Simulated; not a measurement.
# Ca2FeMoO6: which magnetic order is lowest, part 2 of 3

Wanted: the moments of Ca2FeMoO6 and the energy of each order that was tried.

Plane-wave spin-polarised DFT; first run at PBEsol with U = 4.5 eV on Fe d and U = 2 eV on Mo d; each input names its own settings.

So far, largest site moment (μB): step 2 (start 1: ferro ++++) 3.41; step 3 (start 2: antiferro +−+−) 3.38.

**4. Run 3 (antiferro q=(1/2,0,1/2) +−+−+−−+)**

Level of this step: PBEsol with U = 4.5 eV on Fe d and U = 2 eV on Mo d; plane-wave spin-polarised DFT, collinear, default PAW files, self-consistent single point.

Wavevectors q are in fractions of the reciprocal vectors of the first cell as typed.

The shells start from the occupation matrices of the lowest run so far, in the hope that the orders share one orbital state.

The cell is doubled to 40 atoms to hold this order.

File input.yaml:

```yaml
crystal:
  lattice:
    - [10.83, 0.0, 0.0]
    - [0.0, 5.5224, 0.0]
    - [0.0041696717, 0.0, 7.706598872]
  atoms:
    - { symbol: Ca, position: [0.7456, 0.5454, 0.751] }
    - { symbol: Ca, position: [0.2456, 0.5454, 0.751] }
    - { symbol: Ca, position: [0.0044, 0.0454, 0.749] }
    - { symbol: Ca, position: [0.5044, 0.0454, 0.749] }
    - { symbol: Ca, position: [0.2544, 0.4546, 0.249] }
    - { symbol: Ca, position: [0.7544, 0.4546, 0.249] }
    - { symbol: Ca, position: [0.9956, 0.9546, 0.251] }
    - { symbol: Ca, position: [0.4956, 0.9546, 0.251] }
    - { symbol: Fe, position: [0.0, 0.5, 0.0], spin: 4.0 }
    - { symbol: Fe, position: [0.5, 0.5, 0.0], spin: -4.0 }
    - { symbol: Fe, position: [0.75, 0.0, 0.5], spin: 4.0 }
    - { symbol: Fe, position: [0.25, 0.0, 0.5], spin: -4.0 }
    - { symbol: Mo, position: [0.0, 0.5, 0.5], spin: 2.0 }
    - { symbol: Mo, position: [0.5, 0.5, 0.5], spin: -2.0 }
    - { symbol: Mo, position: [0.25, 0.0, 0.0], spin: -2.0 }
    - { symbol: Mo, position: [0.75, 0.0, 0.0], spin: 2.0 }
    - { symbol: O, position: [0.0985, 0.788, 0.541] }
    - { symbol: O, position: [0.5985, 0.788, 0.541] }
    - { symbol: O, position: [0.6515, 0.288, 0.959] }
    - { symbol: O, position: [0.1515, 0.288, 0.959] }
    - { symbol: O, position: [0.9015, 0.212, 0.459] }
    - { symbol: O, position: [0.4015, 0.212, 0.459] }
    - { symbol: O, position: [0.3485, 0.712, 0.041] }
    - { symbol: O, position: [0.8485, 0.712, 0.041] }
    - { symbol: O, position: [0.855, 0.701, 0.458] }
    - { symbol: O, position: [0.355, 0.701, 0.458] }
    - { symbol: O, position: [0.395, 0.201, 0.042] }
    - { symbol: O, position: [0.895, 0.201, 0.042] }
    - { symbol: O, position: [0.145, 0.299, 0.542] }
    - { symbol: O, position: [0.645, 0.299, 0.542] }
    - { symbol: O, position: [0.605, 0.799, 0.958] }
    - { symbol: O, position: [0.105, 0.799, 0.958] }
    - { symbol: O, position: [0.79, 0.9777, 0.7535] }
    - { symbol: O, position: [0.29, 0.9777, 0.7535] }
    - { symbol: O, position: [0.96, 0.4777, 0.7465] }
    - { symbol: O, position: [0.46, 0.4777, 0.7465] }
    - { symbol: O, position: [0.21, 0.0223, 0.2465] }
    - { symbol: O, position: [0.71, 0.0223, 0.2465] }
    - { symbol: O, position: [0.04, 0.5223, 0.2535] }
    - { symbol: O, position: [0.54, 0.5223, 0.2535] }
magnetization:
  spin_polarized: true
kpoints:
  mp_grid: { grid: [3, 5, 4] }
hamiltonian:
  xc: pbesol
  hubbard:
    occupation_matrices:
      a4_more:
        matrix:
          - [0.976, 0.0032, 0.0019, 0.0006, -0.0012]
          - [0.0032, 0.9933, 0.0015, 0.0013, 0.001]
          - [0.0019, 0.0015, 0.992, -0.0025, -0.0014]
          - [0.0006, 0.0013, -0.0025, 0.9926, 0.0029]
          - [-0.0012, 0.001, -0.0014, 0.0029, 0.9783]
      a4_less:
        matrix:
          - [0.1607, 0.0391, -0.0889, -0.0816, -0.0134]
          - [0.0391, 0.2349, -0.227, -0.2269, -0.0158]
          - [-0.0889, -0.227, 0.3661, 0.2967, 0.0442]
          - [-0.0816, -0.2269, 0.2967, 0.3533, 0.0005]
          - [-0.0134, -0.0158, 0.0442, 0.0005, 0.1301]
      a5_more:
        matrix:
          - [0.976, 0.0032, -0.0019, 0.0006, 0.0012]
          - [0.0032, 0.9933, -0.0015, 0.0013, -0.001]
          - [-0.0019, -0.0015, 0.992, 0.0025, -0.0014]
          - [0.0006, 0.0013, 0.0025, 0.9926, -0.0029]
          - [0.0012, -0.001, -0.0014, -0.0029, 0.9783]
      a5_less:
        matrix:
          - [0.1607, 0.0391, 0.0889, -0.0816, 0.0134]
          - [0.0391, 0.2349, 0.227, -0.2269, 0.0158]
          - [0.0889, 0.227, 0.3661, -0.2967, 0.0442]
          - [-0.0816, -0.2269, -0.2967, 0.3533, -0.0005]
          - [0.0134, 0.0158, 0.0442, -0.0005, 0.1301]
      a6_more:
        matrix:
          - [0.4143, -0.0141, 0.002, 0.0072, 0.0022]
          - [-0.0141, 0.4154, -0.0066, -0.0107, -0.008]
          - [0.002, -0.0066, 0.4256, -0.0395, -0.0036]
          - [0.0072, -0.0107, -0.0395, 0.406, -0.0001]
          - [0.0022, -0.008, -0.0036, -0.0001, 0.4095]
      a6_less:
        matrix:
          - [0.4115, 0.017, 0.0045, 0.0038, 0.0009]
          - [0.017, 0.4128, 0.0075, 0.0004, 0.0055]
          - [0.0045, 0.0075, 0.4006, 0.0111, -0.0104]
          - [0.0038, 0.0004, 0.0111, 0.4107, -0.0137]
          - [0.0009, 0.0055, -0.0104, -0.0137, 0.4101]
      a7_more:
        matrix:
          - [0.4143, -0.0141, -0.002, 0.0072, -0.0022]
          - [-0.0141, 0.4154, 0.0066, -0.0107, 0.008]
          - [-0.002, 0.0066, 0.4256, 0.0395, -0.0036]
          - [0.0072, -0.0107, 0.0395, 0.406, 0.0001]
          - [-0.0022, 0.008, -0.0036, 0.0001, 0.4095]
      a7_less:
        matrix:
          - [0.4115, 0.017, -0.0045, 0.0038, -0.0009]
          - [0.017, 0.4128, -0.0075, 0.0004, -0.0055]
          - [-0.0045, -0.0075, 0.4006, -0.0111, -0.0104]
          - [0.0038, 0.0004, -0.0111, 0.4107, 0.0137]
          - [-0.0009, -0.0055, -0.0104, 0.0137, 0.4101]
    sites:
      - { site: 8, l: d, u_eff: 4.5, starting_ns: [{ spin: up, occupation_matrix: a4_more }, { spin: down, occupation_matrix: a4_less }] }
      - { site: 9, l: d, u_eff: 4.5, starting_ns: [{ spin: up, occupation_matrix: a4_less }, { spin: down, occupation_matrix: a4_more }] }
      - { site: 10, l: d, u_eff: 4.5, starting_ns: [{ spin: up, occupation_matrix: a5_more }, { spin: down, occupation_matrix: a5_less }] }
      - { site: 11, l: d, u_eff: 4.5, starting_ns: [{ spin: up, occupation_matrix: a5_less }, { spin: down, occupation_matrix: a5_more }] }
      - { site: 12, l: d, u_eff: 2.0, starting_ns: [{ spin: up, occupation_matrix: a6_more }, { spin: down, occupation_matrix: a6_less }] }
      - { site: 13, l: d, u_eff: 2.0, starting_ns: [{ spin: up, occupation_matrix: a6_less }, { spin: down, occupation_matrix: a6_more }] }
      - { site: 14, l: d, u_eff: 2.0, starting_ns: [{ spin: up, occupation_matrix: a7_less }, { spin: down, occupation_matrix: a7_more }] }
      - { site: 15, l: d, u_eff: 2.0, starting_ns: [{ spin: up, occupation_matrix: a7_more }, { spin: down, occupation_matrix: a7_less }] }
scf:
  occupations: { method: fermi_dirac, width: 0.1 }
  lower_state_search: "off"
checkpoint:
  write: ground.run
  compress: false
  write_wavefunctions: false
  write_every: 100000
```

Run with:

```bash
> dft run input.yaml --threads 32 --pin off --max-ram 92160MiB --backend cuda --events-out ev --progress --plain --runs-dir out --max-vram 78GiB
```

Numbers of over 12 decimals in the logs are rounded to 6 here.

Log:

```text
[...]
Crystal: 40 atoms, lattice volume = 460.913 Å³
Basis set: ecut = 420 eV, 9003 PW (Γ)
Bands: 224, of which v1, the nominal top of the filled ones, is band 172 counted from 1 (171 counted from 0)
Symmetry: 2 space group operations
[...]
k-points: 21 of 60 (time reversal used)
[...]
Free energy (F): -65211.937004 eV
[...]
Internal energy: -65211.906399 eV  (E = F + TS)
E sigma→0 (E₀):  -65211.921701 eV
Entropy (-TS):   -0.030606 eV (-0.765 meV/atom)
Fermi energy:    11.309529 eV
[...]
--- Specified on-site occupations, and those of the state reported ---
  electrons in the specified blocks: 41.1752 specified, 41.2141 found
[...]
and 8 further, of a largest change up to 0.0467
Occupation matrices written to <dir>
[key lines of the parts left out:]
SCF converged after 35 iterations
Magnetization: 0.0000 μB (172.0000 up, 172.0000 down)
```

It took 12 s on 1 × NVIDIA GB200 with 32 threads of Arm Neoverse V2, shared host; peak memory 1.8 GiB.

Site moment by element, in μB:

```
element  atoms  mean  spread (r.m.s.)  least  largest
     Ca      8  0.00             0.00   0.00     0.00
     Fe      4  0.00             3.38  -3.38     3.38
     Mo      4  0.00             0.01  -0.01     0.01
      O     24  0.00             0.03  -0.04     0.04
```

The atoms farthest from the mean of their element:

```
atom       x, y, z (Å)  site moment (μB)
Fe12  2.71, 0.00, 3.85             -3.38
Fe11  8.12, 0.00, 3.85              3.38
Fe10  5.42, 2.76, 0.00             -3.38
 Fe9  0.00, 2.76, 0.00              3.38
 O37  2.28, 0.12, 1.90             -0.04
 O40  5.85, 2.88, 1.95             -0.04
 O38  7.69, 0.12, 1.90              0.04
 O39  0.43, 2.88, 1.95              0.04
```

The run ends antiferromagnetic, with moments up to 3.38 μB; some typed moments fell under 0.15 μB, 0.929 meV an atom below the first run in free energy.

**5. Start 4: antiferro q=(0,0,1/2) +−+−+−+−**

A self-consistent run from these starting moments shows which magnetic state they lead to.

The shells start from the occupation matrices of the lowest run so far, in the hope that the orders share one orbital state.

This order needs a doubled cell of 40 atoms.

This run holds the same structure in another cell (a 10.830 → 5.415 Å, c 7.707 → 18.833 Å, β 90.0 → 125.1°).

File input.yaml:

```yaml
crystal:
  lattice:
    - [5.415, 0.0, 0.0]
    - [0.0, 5.5224, 0.0]
    - [-10.8216606566, 0.0, 15.413197744]
  atoms:
    - { symbol: Ca, position: [0.2422, 0.5454, 0.3755] }
    - { symbol: Ca, position: [0.2422, 0.5454, 0.8755] }
    - { symbol: Ca, position: [0.7578, 0.0454, 0.3745] }
    - { symbol: Ca, position: [0.7578, 0.0454, 0.8745] }
    - { symbol: Ca, position: [0.7578, 0.4546, 0.1245] }
    - { symbol: Ca, position: [0.7578, 0.4546, 0.6245] }
    - { symbol: Ca, position: [0.2422, 0.9546, 0.1255] }
    - { symbol: Ca, position: [0.2422, 0.9546, 0.6255] }
    - { symbol: Fe, position: [0.0, 0.5, 0.0], spin: 4.0 }
    - { symbol: Fe, position: [0.0, 0.5, 0.5], spin: -4.0 }
    - { symbol: Fe, position: [0.0, 0.0, 0.25], spin: 4.0 }
    - { symbol: Fe, position: [0.0, 0.0, 0.75], spin: -4.0 }
    - { symbol: Mo, position: [0.5, 0.5, 0.25], spin: 2.0 }
    - { symbol: Mo, position: [0.5, 0.5, 0.75], spin: -2.0 }
    - { symbol: Mo, position: [0.5, 0.0, 0.0], spin: 2.0 }
    - { symbol: Mo, position: [0.5, 0.0, 0.5], spin: -2.0 }
    - { symbol: O, position: [0.738, 0.788, 0.2705] }
    - { symbol: O, position: [0.738, 0.788, 0.7705] }
    - { symbol: O, position: [0.262, 0.288, 0.4795] }
    - { symbol: O, position: [0.262, 0.288, 0.9795] }
    - { symbol: O, position: [0.262, 0.212, 0.2295] }
    - { symbol: O, position: [0.262, 0.212, 0.7295] }
    - { symbol: O, position: [0.738, 0.712, 0.0205] }
    - { symbol: O, position: [0.738, 0.712, 0.5205] }
    - { symbol: O, position: [0.168, 0.701, 0.229] }
    - { symbol: O, position: [0.168, 0.701, 0.729] }
    - { symbol: O, position: [0.832, 0.201, 0.021] }
    - { symbol: O, position: [0.832, 0.201, 0.521] }
    - { symbol: O, position: [0.832, 0.299, 0.271] }
    - { symbol: O, position: [0.832, 0.299, 0.771] }
    - { symbol: O, position: [0.168, 0.799, 0.479] }
    - { symbol: O, position: [0.168, 0.799, 0.979] }
    - { symbol: O, position: [0.3335, 0.9777, 0.37675] }
    - { symbol: O, position: [0.3335, 0.9777, 0.87675] }
    - { symbol: O, position: [0.6665, 0.4777, 0.37325] }
    - { symbol: O, position: [0.6665, 0.4777, 0.87325] }
    - { symbol: O, position: [0.6665, 0.0223, 0.12325] }
    - { symbol: O, position: [0.6665, 0.0223, 0.62325] }
    - { symbol: O, position: [0.3335, 0.5223, 0.12675] }
    - { symbol: O, position: [0.3335, 0.5223, 0.62675] }
magnetization:
  spin_polarized: true
kpoints:
  mp_grid: { grid: [6, 6, 2] }
hamiltonian:
  xc: pbesol
  hubbard:
    occupation_matrices:
      a4_more:
        matrix:
          - [0.9739, 0.0036, 0.0023, 0.0007, -0.0019]
          - [0.0036, 0.9931, 0.0016, 0.0015, 0.0013]
          - [0.0023, 0.0016, 0.9915, -0.0029, -0.0017]
          - [0.0007, 0.0015, -0.0029, 0.992, 0.0035]
          - [-0.0019, 0.0013, -0.0017, 0.0035, 0.9752]
      a4_less:
        matrix:
          - [0.1559, 0.0276, -0.0807, -0.0789, -0.014]
          - [0.0276, 0.2116, -0.2116, -0.2273, -0.0206]
          - [-0.0807, -0.2116, 0.3644, 0.3178, 0.0547]
          - [-0.0789, -0.2273, 0.3178, 0.3977, 0.0113]
          - [-0.014, -0.0206, 0.0547, 0.0113, 0.1319]
      a5_more:
        matrix:
          - [0.9739, 0.0036, -0.0023, 0.0007, 0.0019]
          - [0.0036, 0.9931, -0.0016, 0.0015, -0.0013]
          - [-0.0023, -0.0016, 0.9915, 0.0029, -0.0017]
          - [0.0007, 0.0015, 0.0029, 0.992, -0.0035]
          - [0.0019, -0.0013, -0.0017, -0.0035, 0.9752]
      a5_less:
        matrix:
          - [0.1559, 0.0276, 0.0807, -0.0789, 0.014]
          - [0.0276, 0.2116, 0.2116, -0.2273, 0.0206]
          - [0.0807, 0.2116, 0.3644, -0.3178, 0.0547]
          - [-0.0789, -0.2273, -0.3178, 0.3977, -0.0113]
          - [0.014, 0.0206, 0.0547, -0.0113, 0.1319]
      a6_more:
        matrix:
          - [0.4124, -0.005, 0.0055, 0.0033, 0.0019]
          - [-0.005, 0.4086, -0.0114, -0.0057, -0.0045]
          - [0.0055, -0.0114, 0.4232, -0.0167, -0.0063]
          - [0.0033, -0.0057, -0.0167, 0.4127, -0.0076]
          - [0.0019, -0.0045, -0.0063, -0.0076, 0.4105]
      a6_less:
        matrix:
          - [0.4124, 0.0122, 0.0014, 0.0066, 0.0013]
          - [0.0122, 0.4137, 0.0121, -0.0027, 0.0029]
          - [0.0014, 0.0121, 0.4015, -0.009, -0.0101]
          - [0.0066, -0.0027, -0.009, 0.4122, -0.0056]
          - [0.0013, 0.0029, -0.0101, -0.0056, 0.4094]
      a7_more:
        matrix:
          - [0.4124, -0.005, -0.0055, 0.0033, -0.0019]
          - [-0.005, 0.4086, 0.0114, -0.0057, 0.0045]
          - [-0.0055, 0.0114, 0.4232, 0.0167, -0.0063]
          - [0.0033, -0.0057, 0.0167, 0.4127, 0.0076]
          - [-0.0019, 0.0045, -0.0063, 0.0076, 0.4105]
      a7_less:
        matrix:
          - [0.4124, 0.0122, -0.0014, 0.0066, -0.0013]
          - [0.0122, 0.4137, -0.0121, -0.0027, -0.0029]
          - [-0.0014, -0.0121, 0.4015, 0.009, -0.0101]
          - [0.0066, -0.0027, 0.009, 0.4122, 0.0056]
          - [-0.0013, -0.0029, -0.0101, 0.0056, 0.4094]
    sites:
      - { site: 8, l: d, u_eff: 4.5, starting_ns: [{ spin: up, occupation_matrix: a4_more }, { spin: down, occupation_matrix: a4_less }] }
      - { site: 9, l: d, u_eff: 4.5, starting_ns: [{ spin: up, occupation_matrix: a4_less }, { spin: down, occupation_matrix: a4_more }] }
      - { site: 10, l: d, u_eff: 4.5, starting_ns: [{ spin: up, occupation_matrix: a5_more }, { spin: down, occupation_matrix: a5_less }] }
      - { site: 11, l: d, u_eff: 4.5, starting_ns: [{ spin: up, occupation_matrix: a5_less }, { spin: down, occupation_matrix: a5_more }] }
      - { site: 12, l: d, u_eff: 2.0, starting_ns: [{ spin: up, occupation_matrix: a6_more }, { spin: down, occupation_matrix: a6_less }] }
      - { site: 13, l: d, u_eff: 2.0, starting_ns: [{ spin: up, occupation_matrix: a6_less }, { spin: down, occupation_matrix: a6_more }] }
      - { site: 14, l: d, u_eff: 2.0, starting_ns: [{ spin: up, occupation_matrix: a7_more }, { spin: down, occupation_matrix: a7_less }] }
      - { site: 15, l: d, u_eff: 2.0, starting_ns: [{ spin: up, occupation_matrix: a7_less }, { spin: down, occupation_matrix: a7_more }] }
scf:
  occupations: { method: fermi_dirac, width: 0.1 }
  lower_state_search: "off"
checkpoint:
  write: ground.run
  compress: false
  write_wavefunctions: false
  write_every: 100000
```

Log:

```text
[...]
Crystal: 40 atoms, lattice volume = 460.913 Å³
Basis set: ecut = 420 eV, 8947 PW (Γ)
Bands: 224, of which v1, the nominal top of the filled ones, is band 172 counted from 1 (171 counted from 0)
Symmetry: 2 space group operations
[...]
k-points: 32 of 72 (time reversal used)
[...]
Free energy (F): -65211.913826 eV
[...]
Internal energy: -65211.880790 eV  (E = F + TS)
E sigma→0 (E₀):  -65211.897308 eV
Entropy (-TS):   -0.033036 eV (-0.826 meV/atom)
Fermi energy:    11.310641 eV
[...]
--- Specified on-site occupations, and those of the state reported ---
  electrons in the specified blocks: 41.2152 specified, 41.2018 found
[...]
and 8 further, of a largest change up to 0.0098
Occupation matrices written to <dir>
[key lines of the parts left out:]
SCF converged after 25 iterations
Magnetization: -0.0000 μB (172.0000 up, 172.0000 down)
```

The job ended after 9.1 s (1 × NVIDIA GB200 with 32 threads; peak memory 2 GiB; 1.9 min of CPU time).

The run ends antiferromagnetic, with moments up to 3.39 μB; some typed moments fell under 0.15 μB, 0.349 meV an atom below the first run in free energy.

[end of part 2 of 3]

[Logs and program files are shortened in this print: banners, set-up blocks, solver, clock and traceback lines can be left out without a mark of their own.]

[Logs are printed without paths, hosts, clocks, repeated set-up lines and the standing remarks that a program may print on its own settings, such as how far it seeks lower states.]

[Hosts, paths, dates, database ids (printed as entryN), source tags and the programs' standing remarks are cut or masked in the printed files.]

[Where a cell is said to come from a database of computed structures, the database is the Materials Project.]
